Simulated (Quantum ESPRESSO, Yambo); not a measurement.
Two runs on ZrS2 (P-3m1).

```xyz
3
Lattice="3.6914 0.0000 0.0000 -1.8457 3.1968 0.0000 0.0000 0.0000 6.0411" Properties=species:S:1:pos:R:3 pbc="T T T"
Zr    0.0000    0.0000    0.0000
S     1.8457    1.0656    4.6038
S     0.0000    2.1312    1.4372
```

The cell and positions are those that the Materials Project relaxed with its own functionals (PBE, PBE+U or r2SCAN), kept fixed.

The first (Yambo, G0W0 on PBE, norm-conserving files, 6×6×4 mesh, 133 bands, screening to 136.1 eV, Godby-Needs plasmon pole) moved the gap on the mesh from 1.07 eV to 2.13 eV.

**Question.** What gap does the second give (Yambo, one-shot Hartree-Fock on PBE, norm-conserving files, 6×6×4 mesh, 133 bands, static)?

8.02 eV, that is +5.89 eV from the first. Without screening, exchange opens the gap far too much.

The many-body steps are scalar-relativistic: spin-orbit coupling is not in them.

Measured cost of this study's runs, whether or not they are used above (ZrS2, 3 atoms, k-mesh 6×6×4, cutoff 58 Ry), all on 4 MPI ranks of Arm Neoverse V1, shared host:

| program | run | level | bands | wall time |
| --- | --- | --- | --- | --- |
| Quantum ESPRESSO's pw.x | SCF | PBE | – | 9.1 s |
| Quantum ESPRESSO's pw.x | states at fixed density | PBE | 309 | 96 s |

Each time is that of one step. Some steps read the files of earlier runs, which need not all be listed here.

[Paths, hosts, dates, memory and timing lines, banners, echoed tables and standing remarks are left out of the program output.]

[Logs are printed without paths, hosts, clocks, repeated set-up lines and the standing remarks that a program may print on its own settings, such as how far it seeks lower states.]

[Runs of the session that timed out or met a known fault of the program may be left out.]

[Hosts, paths, dates, database ids (printed as entryN), source tags and the programs' standing remarks are cut or masked in the printed files.]

[This study's Quantum ESPRESSO runs used version 7.5.]
